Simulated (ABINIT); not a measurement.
# Sr3SbN (Pm-3m): a self-consistent loop beyond G0W0, cycle by cycle

Aim: iterate the self-energy on Sr3SbN (Pm-3m) and follow the gap from cycle to cycle.

Calculated with ABINIT 10.8.3; LDA and many-body steps on it, plane waves.

This is a report of a sequence of runs, with most program output left out.

## 1. Starting point

It takes space group Pm-3m (No. 221, cubic). The conventional cell has a = 5.195 Å, b = 5.195 Å, c = 5.195 Å, α = 90.00°, β = 90.00°, γ = 90.00°. Nearest to Sr lie 2 N at 2.60 Å. Nearest to Sb lie 12 Sr at 3.67 Å. Nearest to N lie 6 Sr at 2.60 Å. Farther neighbours and most contacts between anions are not listed.

The cell and positions are those that the Materials Project relaxed with its own functionals (PBE, PBE+U or r2SCAN), kept fixed. Spin-orbit coupling is left out unless a step names it.

## 2. Empty states on the mesh, 2×2×2 mesh, 172 bands

This step: ABINIT 10.8.3; DFT, LDA, plane waves, norm-conserving pseudopotentials.

The sums over transitions need many empty states on a uniform mesh; this step solves for them.

Input file run.abi:

```
acell 3*1.0 Angstrom
rprim 
  5.194965140000 0.000000000000 0.000000000000
  0.000000000000 5.194965140000 0.000000000000
  0.000000000000 0.000000000000 5.194965140000
ntypat 3
znucl 38 51 7
natom 5
typat 1 1 1 2 3
xred 
  0.000000000000 0.500000000000 0.500000000000
  0.500000000000 0.500000000000 0.000000000000
  0.500000000000 0.000000000000 0.500000000000
  0.000000000000 0.000000000000 0.000000000000
  0.500000000000 0.500000000000 0.500000000000
pp_dirpath "pseudos"
pseudos "Sr.upf, Sb.upf, N.upf"
ecut 40
ngkpt 2 2 2
nshiftk 1
shiftk 0 0 0
kptopt 1
chksymbreak 0
iscf -2
irdden 1
istwfk *1
nband 172
nbdbuf 14
tolwfr 1e-09
nstep 60
prtvol 0
indata_prefix "in"
outdata_prefix "out"
tmpdata_prefix "tmp"
```

Command:

```sh
OMP_NUM_THREADS=2 mpirun -n 4 abinit run.abi > log
```

The job ended after 2.3 min (4 MPI ranks of Arm Neoverse N1, shared host; peak memory 0.55 GiB; 15 min of CPU time).

Numbers from this step:

```yaml
gap: 0.2503 eV
k_of_the_valence_top: 0, 0, 0
k_of_the_conduction_bottom: 0, 0, 0
least_direct_gap: 0.2503 eV
k_points_computed: 4
lowest_point_of_the_top_converged_band_above_the_valence_top: 45.04 eV
```

On this mesh the gap is 0.250 eV.

The density comes from a self-consistent run that is not shown.

## 3. Screening, 2×2×2 mesh, 158 bands, screening to 130.6 eV

The RPA dielectric matrix is built and inverted for each q.

This step: RPA screening on LDA, plane waves, norm-conserving pseudopotentials.

run.abi: that of step 2 with these lines changed.

```diff
@@ -23,10 +23,11 @@
 chksymbreak 0
-iscf -2
-irdden 1
 istwfk *1
-nband 172
-nbdbuf 14
-tolwfr 1e-09
-nstep 60
-prtvol 0
+occopt 1
+irdwfk 1
+optdriver 3
+nband 158
+ecuteps 4.8
+inclvkb 2
+awtr 1
+symchi 1
 indata_prefix "in"
```

Command:

```sh
OMP_NUM_THREADS=1 mpirun -n 8 abinit run.abi > log
```

Elapsed: 91 s, on 8 MPI ranks; peak memory 3 GiB; 12 min of CPU time.

This step gave:

| Item | Value |
| --- | --- |
| ε∞ with local fields, on this mesh, along the program's q direction | 186.7 |
| the same without local fields | 215.3 |
| plasma frequency | 23.88 eV |
| plane waves in the screening matrix | 461 |

Local fields lower ε∞ by 13 %. The value itself is an artefact of the mesh, where one narrow direct gap carries too much weight.

## 4. G0W0

The self-energy is evaluated for the states that the input lists, and the levels follow from it, in one-shot runs by the linearised quasiparticle equation.

This step: G0W0 on LDA, plane waves, norm-conserving pseudopotentials.

run.abi: that of step 3 with these lines changed.

```diff
@@ -26,8 +26,15 @@
 irdwfk 1
-optdriver 3
+optdriver 4
 nband 158
+gwcalctyp 0
+ecutsigx 40
+symsigma 1
+nkptgw 1
+kptgw 
+  0.0000000000 0.0000000000 0.0000000000
+bdgw 
+  27 31
 ecuteps 4.8
-inclvkb 2
-awtr 1
-symchi 1
+irdscr 1
+ppmodel 1
 indata_prefix "in"
```

It took 16 s on 8 MPI ranks; peak memory 2.4 GiB; 2.1 min of CPU time.

This step gave:

```
G0W0 gap on the points computed              : 0.4150 eV
starting gap on the mesh                     : 0.2503 eV
k of the valence top                         : 0, 0, 0
k of the conduction bottom                   : 0, 0, 0
Z at the valence top                         : 0.749
Z at the conduction bottom                   : 0.804
least direct G0W0 gap on the computed points : 0.4150 eV
```

The gap on the mesh goes from 0.25 eV to 0.42 eV, a correction of +0.16 eV.

## 5. evGW0, cycle 1

This step: evGW0 on LDA, plane waves, norm-conserving pseudopotentials.

run.abi: that of step 4 with these lines changed.

```diff
@@ -28,10 +28,16 @@
 nband 158
-gwcalctyp 0
+gwcalctyp 10
 ecutsigx 40
 symsigma 1
-nkptgw 1
+nkptgw 4
 kptgw 
   0.0000000000 0.0000000000 0.0000000000
+  0.5000000000 0.0000000000 0.0000000000
+  0.5000000000 0.5000000000 0.0000000000
+  0.5000000000 0.5000000000 0.5000000000
 bdgw 
-  27 31
+  22 42
+  22 42
+  22 42
+  22 42
 ecuteps 4.8
```

Elapsed: 3.6 min, on 8 MPI ranks; peak memory 5.1 GiB; 29 min of CPU time.

This step gave:

```
quasiparticle gap on the mesh                         : 0.4280 eV
gap of the density functional on the mesh             : 0.2503 eV
k of the valence top                                  : 0, 0, 0
k of the conduction bottom                            : 0, 0, 0
Z at the valence top                                  : 0.749
Z at the conduction bottom                            : 0.804
least direct quasiparticle gap on the computed points : 0.4280 eV
```

Against G0W0 in ABINIT (2×2×2 mesh, 158 bands, screening to 130.6 eV, Godby-Needs plasmon pole), the gap moves by +0.013 eV. This first cycle still uses the starting levels; it takes the full correction, at all points of the mesh, and its linearised value is 0.415 eV.

## 6. evGW0, cycle 2

The corrected levels of the last cycle go back in.

run.abi: that of step 5 with these lines changed.

```diff
@@ -45,2 +45,3 @@
 ppmodel 1
+irdqps 1
 indata_prefix "in"
```

It took 3.5 min on 8 MPI ranks; peak memory 5.1 GiB; 28 min of CPU time.

This step gave:

| Quantity | Value |
| --- | --- |
| quasiparticle gap on the mesh | 0.4360 eV |
| gap of the density functional on the mesh | 0.2503 eV |
| k of the valence top | 0, 0, 0 |
| k of the conduction bottom | 0, 0, 0 |
| least direct quasiparticle gap on the computed points | 0.4360 eV |

Against the cycle before, the gap moves by +0.008 eV.

## 7. Screening, 2×2×2 mesh, 158 bands, screening to 130.6 eV

This step: RPA screening on LDA, plane waves, norm-conserving pseudopotentials.

run.abi: that of step 6 with these lines changed.

```diff
@@ -26,22 +26,13 @@
 irdwfk 1
-optdriver 4
+optdriver 3
 nband 158
+ecuteps 4.8
+inclvkb 2
+awtr 1
+symchi 1
 gwcalctyp 10
-ecutsigx 40
-symsigma 1
-nkptgw 4
-kptgw 
-  0.0000000000 0.0000000000 0.0000000000
-  0.5000000000 0.0000000000 0.0000000000
-  0.5000000000 0.5000000000 0.0000000000
-  0.5000000000 0.5000000000 0.5000000000
-bdgw 
-  22 42
-  22 42
-  22 42
-  22 42
-ecuteps 4.8
-irdscr 1
-ppmodel 1
-irdqps 1
+mbpt_sciss 0.399 eV
+nqptdm 1
+qptdm 
+  0 0 0
 indata_prefix "in"
```

It took 45 s on 8 MPI ranks; peak memory 3 GiB; 6 min of CPU time.

Numbers from this step:

```
ε∞ with local fields, on this mesh, along the program's q direction : 91.78
the same without local fields                                       : 100.8
plasma frequency                                                    : 23.88 eV
plane waves in the screening matrix                                 : 461
```

This screening uses the functional's bands under a rigid shift, the mean opening of the cycle before.

## 8. Screening, 2×2×2 mesh, 158 bands, screening to 130.6 eV

This step: RPA screening on LDA from quasiparticle energies, plane waves, norm-conserving pseudopotentials.

run.abi: that of step 7 with these lines changed.

```diff
@@ -32,7 +32,9 @@
 symchi 1
+irdqps 1
 gwcalctyp 10
-mbpt_sciss 0.399 eV
-nqptdm 1
+nqptdm 3
 qptdm 
-  0 0 0
+  0.5000000000 0.0000000000 0.0000000000
+  0.5000000000 0.5000000000 0.0000000000
+  0.5000000000 0.5000000000 0.5000000000
 indata_prefix "in"
```

Input file mrgscr.stdin:

```
2
merged
q0_SCR
out_SCR
1
```

Command:

```sh
OMP_NUM_THREADS=1 mpirun -n 8 abinit run.abi > log; mrgscr < mrgscr.stdin
```

The job ended after 45 s (8 MPI ranks; peak memory 2.5 GiB; 6 min of CPU time).

This step gave:

```
plasma frequency                    : 23.88 eV
plane waves in the screening matrix : 461
```

This screening reads the quasiparticle levels of the cycle before.

## 9. evGW, cycle 1

This step: evGW on LDA, plane waves, norm-conserving pseudopotentials.

run.abi: that of step 8 with these lines changed.

```diff
@@ -26,12 +26,10 @@
 irdwfk 1
-optdriver 3
+optdriver 4
 nband 158
-ecuteps 4.8
-inclvkb 2
-awtr 1
-symchi 1
-irdqps 1
 gwcalctyp 10
-nqptdm 3
-qptdm 
+ecutsigx 40
+symsigma 1
+nkptgw 4
+kptgw 
+  0.0000000000 0.0000000000 0.0000000000
   0.5000000000 0.0000000000 0.0000000000
@@ -39,2 +37,11 @@
   0.5000000000 0.5000000000 0.5000000000
+bdgw 
+  22 42
+  22 42
+  22 42
+  22 42
+ecuteps 4.8
+irdscr 1
+ppmodel 1
+irdqps 1
 indata_prefix "in"
```

Command:

```sh
OMP_NUM_THREADS=1 mpirun -n 8 abinit run.abi > log
```

Wall time 3.2 min (8 MPI ranks); peak memory 5.1 GiB.

This step gave:

```
quasiparticle gap on the mesh                         : 0.5370 eV
gap of the density functional on the mesh             : 0.2503 eV
k of the valence top                                  : 0, 0, 0
k of the conduction bottom                            : 0, 0, 0
least direct quasiparticle gap on the computed points : 0.5370 eV
```

Against G0W0 in ABINIT (2×2×2 mesh, 158 bands, screening to 130.6 eV, Godby-Needs plasmon pole), the gap moves by +0.122 eV.

## 10. Screening, 2×2×2 mesh, 158 bands, screening to 130.6 eV

This step: RPA screening on LDA, plane waves, norm-conserving pseudopotentials.

run.abi: that of step 9 with these lines changed.

```diff
@@ -26,22 +26,13 @@
 irdwfk 1
-optdriver 4
+optdriver 3
 nband 158
+ecuteps 4.8
+inclvkb 2
+awtr 1
+symchi 1
 gwcalctyp 10
-ecutsigx 40
-symsigma 1
-nkptgw 4
-kptgw 
-  0.0000000000 0.0000000000 0.0000000000
-  0.5000000000 0.0000000000 0.0000000000
-  0.5000000000 0.5000000000 0.0000000000
-  0.5000000000 0.5000000000 0.5000000000
-bdgw 
-  22 42
-  22 42
-  22 42
-  22 42
-ecuteps 4.8
-irdscr 1
-ppmodel 1
-irdqps 1
+mbpt_sciss 0.505 eV
+nqptdm 1
+qptdm 
+  0 0 0
 indata_prefix "in"
```

Elapsed: 38 s, on 8 MPI ranks; peak memory 3 GiB; 5 min of CPU time.

Numbers from this step:

```yaml
eps_infinity_with_local_fields_on_this_mesh_along_the_program_s_q_direction: 82.02
the_same_without_local_fields: 89.65
plasma_frequency: 23.88 eV
plane_waves_in_the_screening_matrix: 461
```

This screening uses the functional's bands under a rigid shift, the mean opening of the cycle before.

## 11. Screening, 2×2×2 mesh, 158 bands, screening to 130.6 eV

This step: RPA screening on LDA from quasiparticle energies, plane waves, norm-conserving pseudopotentials.

run.abi: that of step 10 with these lines changed.

```diff
@@ -32,7 +32,9 @@
 symchi 1
+irdqps 1
 gwcalctyp 10
-mbpt_sciss 0.505 eV
-nqptdm 1
+nqptdm 3
 qptdm 
-  0 0 0
+  0.5000000000 0.0000000000 0.0000000000
+  0.5000000000 0.5000000000 0.0000000000
+  0.5000000000 0.5000000000 0.5000000000
 indata_prefix "in"
```

mrgscr.stdin is that of step 8.

Command:

```sh
OMP_NUM_THREADS=1 mpirun -n 8 abinit run.abi > log; mrgscr < mrgscr.stdin
```

Wall time 31 s (8 MPI ranks); peak memory 2.5 GiB.

Numbers from this step:

- plasma frequency: 23.88 eV
- plane waves in the screening matrix: 461

This screening reads the quasiparticle levels of the cycle before.

## 12. evGW, cycle 2

This step: evGW on LDA, plane waves, norm-conserving pseudopotentials.

run.abi: that of step 11 with these lines changed.

```diff
@@ -26,12 +26,10 @@
 irdwfk 1
-optdriver 3
+optdriver 4
 nband 158
-ecuteps 4.8
-inclvkb 2
-awtr 1
-symchi 1
-irdqps 1
 gwcalctyp 10
-nqptdm 3
-qptdm 
+ecutsigx 40
+symsigma 1
+nkptgw 4
+kptgw 
+  0.0000000000 0.0000000000 0.0000000000
   0.5000000000 0.0000000000 0.0000000000
@@ -39,2 +37,11 @@
   0.5000000000 0.5000000000 0.5000000000
+bdgw 
+  22 42
+  22 42
+  22 42
+  22 42
+ecuteps 4.8
+irdscr 1
+ppmodel 1
+irdqps 1
 indata_prefix "in"
```

Command:

```sh
OMP_NUM_THREADS=1 mpirun -n 8 abinit run.abi > log
```

Run time: 3 min. Hardware: 8 MPI ranks; peak memory 5.1 GiB.

This step gave:

- quasiparticle gap on the mesh: 0.5540 eV
- gap of the density functional on the mesh: 0.2503 eV
- k of the valence top: 0, 0, 0
- k of the conduction bottom: 0, 0, 0
- least direct quasiparticle gap on the computed points: 0.5540 eV

Against the cycle before, the gap moves by +0.017 eV.

## 13. Screening, 2×2×2 mesh, 158 bands, screening to 130.6 eV

This step: RPA screening on LDA, plane waves, norm-conserving pseudopotentials.

run.abi: that of step 12 with these lines changed.

```diff
@@ -26,22 +26,13 @@
 irdwfk 1
-optdriver 4
+optdriver 3
 nband 158
+ecuteps 4.8
+inclvkb 2
+awtr 1
+symchi 1
 gwcalctyp 10
-ecutsigx 40
-symsigma 1
-nkptgw 4
-kptgw 
-  0.0000000000 0.0000000000 0.0000000000
-  0.5000000000 0.0000000000 0.0000000000
-  0.5000000000 0.5000000000 0.0000000000
-  0.5000000000 0.5000000000 0.5000000000
-bdgw 
-  22 42
-  22 42
-  22 42
-  22 42
-ecuteps 4.8
-irdscr 1
-ppmodel 1
-irdqps 1
+mbpt_sciss 0.518 eV
+nqptdm 1
+qptdm 
+  0 0 0
 indata_prefix "in"
```

It took 45 s on 8 MPI ranks; peak memory 3 GiB; 6 min of CPU time.

Numbers from this step:

- ε∞ with local fields, on this mesh, along the program's q direction: 80.99
- the same without local fields: 88.48
- plasma frequency: 23.88 eV
- plane waves in the screening matrix: 461

This screening uses the functional's bands under a rigid shift, the mean opening of the cycle before.

## 14. Screening, 2×2×2 mesh, 158 bands, screening to 130.6 eV

This step: RPA screening on LDA from quasiparticle energies, plane waves, norm-conserving pseudopotentials.

run.abi: that of step 13 with these lines changed.

```diff
@@ -32,7 +32,9 @@
 symchi 1
+irdqps 1
 gwcalctyp 10
-mbpt_sciss 0.518 eV
-nqptdm 1
+nqptdm 3
 qptdm 
-  0 0 0
+  0.5000000000 0.0000000000 0.0000000000
+  0.5000000000 0.5000000000 0.0000000000
+  0.5000000000 0.5000000000 0.5000000000
 indata_prefix "in"
```

mrgscr.stdin is that of step 11.

Command:

```sh
OMP_NUM_THREADS=1 mpirun -n 8 abinit run.abi > log; mrgscr < mrgscr.stdin
```

Wall time 43 s (8 MPI ranks); peak memory 2.5 GiB.

Numbers from this step:

| Quantity | Value |
| --- | --- |
| plasma frequency | 23.88 eV |
| plane waves in the screening matrix | 461 |

This screening reads the quasiparticle levels of the cycle before.

## 15. evGW, cycle 3

This step: evGW on LDA, plane waves, norm-conserving pseudopotentials.

run.abi: that of step 14 with these lines changed.

```diff
@@ -26,12 +26,10 @@
 irdwfk 1
-optdriver 3
+optdriver 4
 nband 158
-ecuteps 4.8
-inclvkb 2
-awtr 1
-symchi 1
-irdqps 1
 gwcalctyp 10
-nqptdm 3
-qptdm 
+ecutsigx 40
+symsigma 1
+nkptgw 4
+kptgw 
+  0.0000000000 0.0000000000 0.0000000000
   0.5000000000 0.0000000000 0.0000000000
@@ -39,2 +37,11 @@
   0.5000000000 0.5000000000 0.5000000000
+bdgw 
+  22 42
+  22 42
+  22 42
+  22 42
+ecuteps 4.8
+irdscr 1
+ppmodel 1
+irdqps 1
 indata_prefix "in"
```

Command:

```sh
OMP_NUM_THREADS=1 mpirun -n 8 abinit run.abi > log
```

Wall time 3.2 min (8 MPI ranks); peak memory 5.1 GiB; 26 min of CPU time.

This step gave:

```yaml
quasiparticle_gap_on_the_mesh: 0.5540 eV
gap_of_the_density_functional_on_the_mesh: 0.2503 eV
k_of_the_valence_top: 0, 0, 0
k_of_the_conduction_bottom: 0, 0, 0
least_direct_quasiparticle_gap_on_the_computed_points: 0.5540 eV
```

Against the cycle before, the gap moves by +0.000 eV.

## 16. The runs together

Times are wall times on 8 MPI ranks of Arm Neoverse N1, shared host, good to a factor of about two. A run's time includes the screening step that it read.

```csv
run,mesh,bands,screening cutoff (eV),DFT gap (eV),gap on the mesh (eV),direct (eV),ε∞ used,time
G0W0,2×2×2,158,130.6,0.250,0.415,0.415,186.68,1.8 min
"evGW0, cycle 1",2×2×2,158,130.6,0.250,0.428,0.428,186.68,5.1 min
"evGW0, cycle 2",2×2×2,158,130.6,0.250,0.436,0.436,186.68,5 min
"evGW, cycle 1",2×2×2,158,130.6,0.250,0.537,0.537,91.78,4.7 min
"evGW, cycle 2",2×2×2,158,130.6,0.250,0.554,0.554,82.02,4.2 min
"evGW, cycle 3",2×2×2,158,130.6,0.250,0.554,0.554,80.99,4.7 min
```

## 17. What came out

```
G0W0           : 0.415 eV
evGW0, cycle 1 : 0.428 eV
evGW0, cycle 2 : 0.436 eV
evGW, cycle 1  : 0.537 eV
evGW, cycle 2  : 0.554 eV
evGW, cycle 3  : 0.554 eV
known limits   : not at the basis limit; model gap, bands may invert with spin-orbit coupling; mesh may overstate the screening; screening runs away on this mesh; no spin-orbit coupling; coarse k mesh
```

In words: Only the bands that the input lists are updated; the others, empty or deep, keep the functional's energies or take a rigid shift. The evGW loop starts from the last levels of evGW0, so its cycles and time come on top of those. evGW0 ends at 0.44 eV, +0.02 eV from G0W0, after 2 cycles that took 7.1 min beside the first screening; the last moved the gap by 0.008 eV. evGW ends at 0.55 eV, +0.14 eV from G0W0, after 3 cycles that took 14 min beside the first screening; the last moved the gap by 0.000 eV. Bands and cutoff are finite, so the gap is not at the basis limit. The miss can reach some tenths of an eV and take either sign; the mesh is an error of its own. The 2×2×2 mesh is coarse for this cell, which bears on the long-range parts of exchange and screening. With atoms this heavy and so narrow a gap, spin-orbit coupling can invert the bands. These scalar-relativistic gaps are then model values, not to be set against experiment, and a spin-orbit change taken from DFT can't simply be added. For the LDA start: The RPA ε∞ on this mesh reaches over 25; with a narrow direct gap a coarse mesh can overstate it, and the correction is then too small. For the LDA start: On this mesh the RPA ε∞ passes 90, more than nearly any semiconductor shows; a coarse mesh does this where one point with a narrow direct gap carries much weight. The screening is then too strong, and the G0W0 gap should not be taken as the material's. In the updated screening the q = 0 part is built from Kohn-Sham bands under a rigid shift, the other q from the quasiparticle levels.

[Paths, hosts, dates, memory and timing lines, banners, echoed tables and standing remarks are left out of the program output.]

[Logs are printed without paths, hosts, clocks, repeated set-up lines and the standing remarks that a program may print on its own settings, such as how far it seeks lower states.]

[Runs of the session that timed out or met a known fault of the program may be left out.]

[Hosts, paths, dates, database ids (printed as entryN), source tags and the programs' standing remarks are cut or masked in the printed files.]

[G0W0 gaps are taken among the corrected bands and points alone; a level outside them can change the order at an edge.]

[Where the unnamed code stands beside ABINIT at settings called matched, ABINIT's density can come from a denser mesh and the files from another edition; pairs whose starting gaps differed by over 0.03 eV were left out, so agreement reads better than it is.]
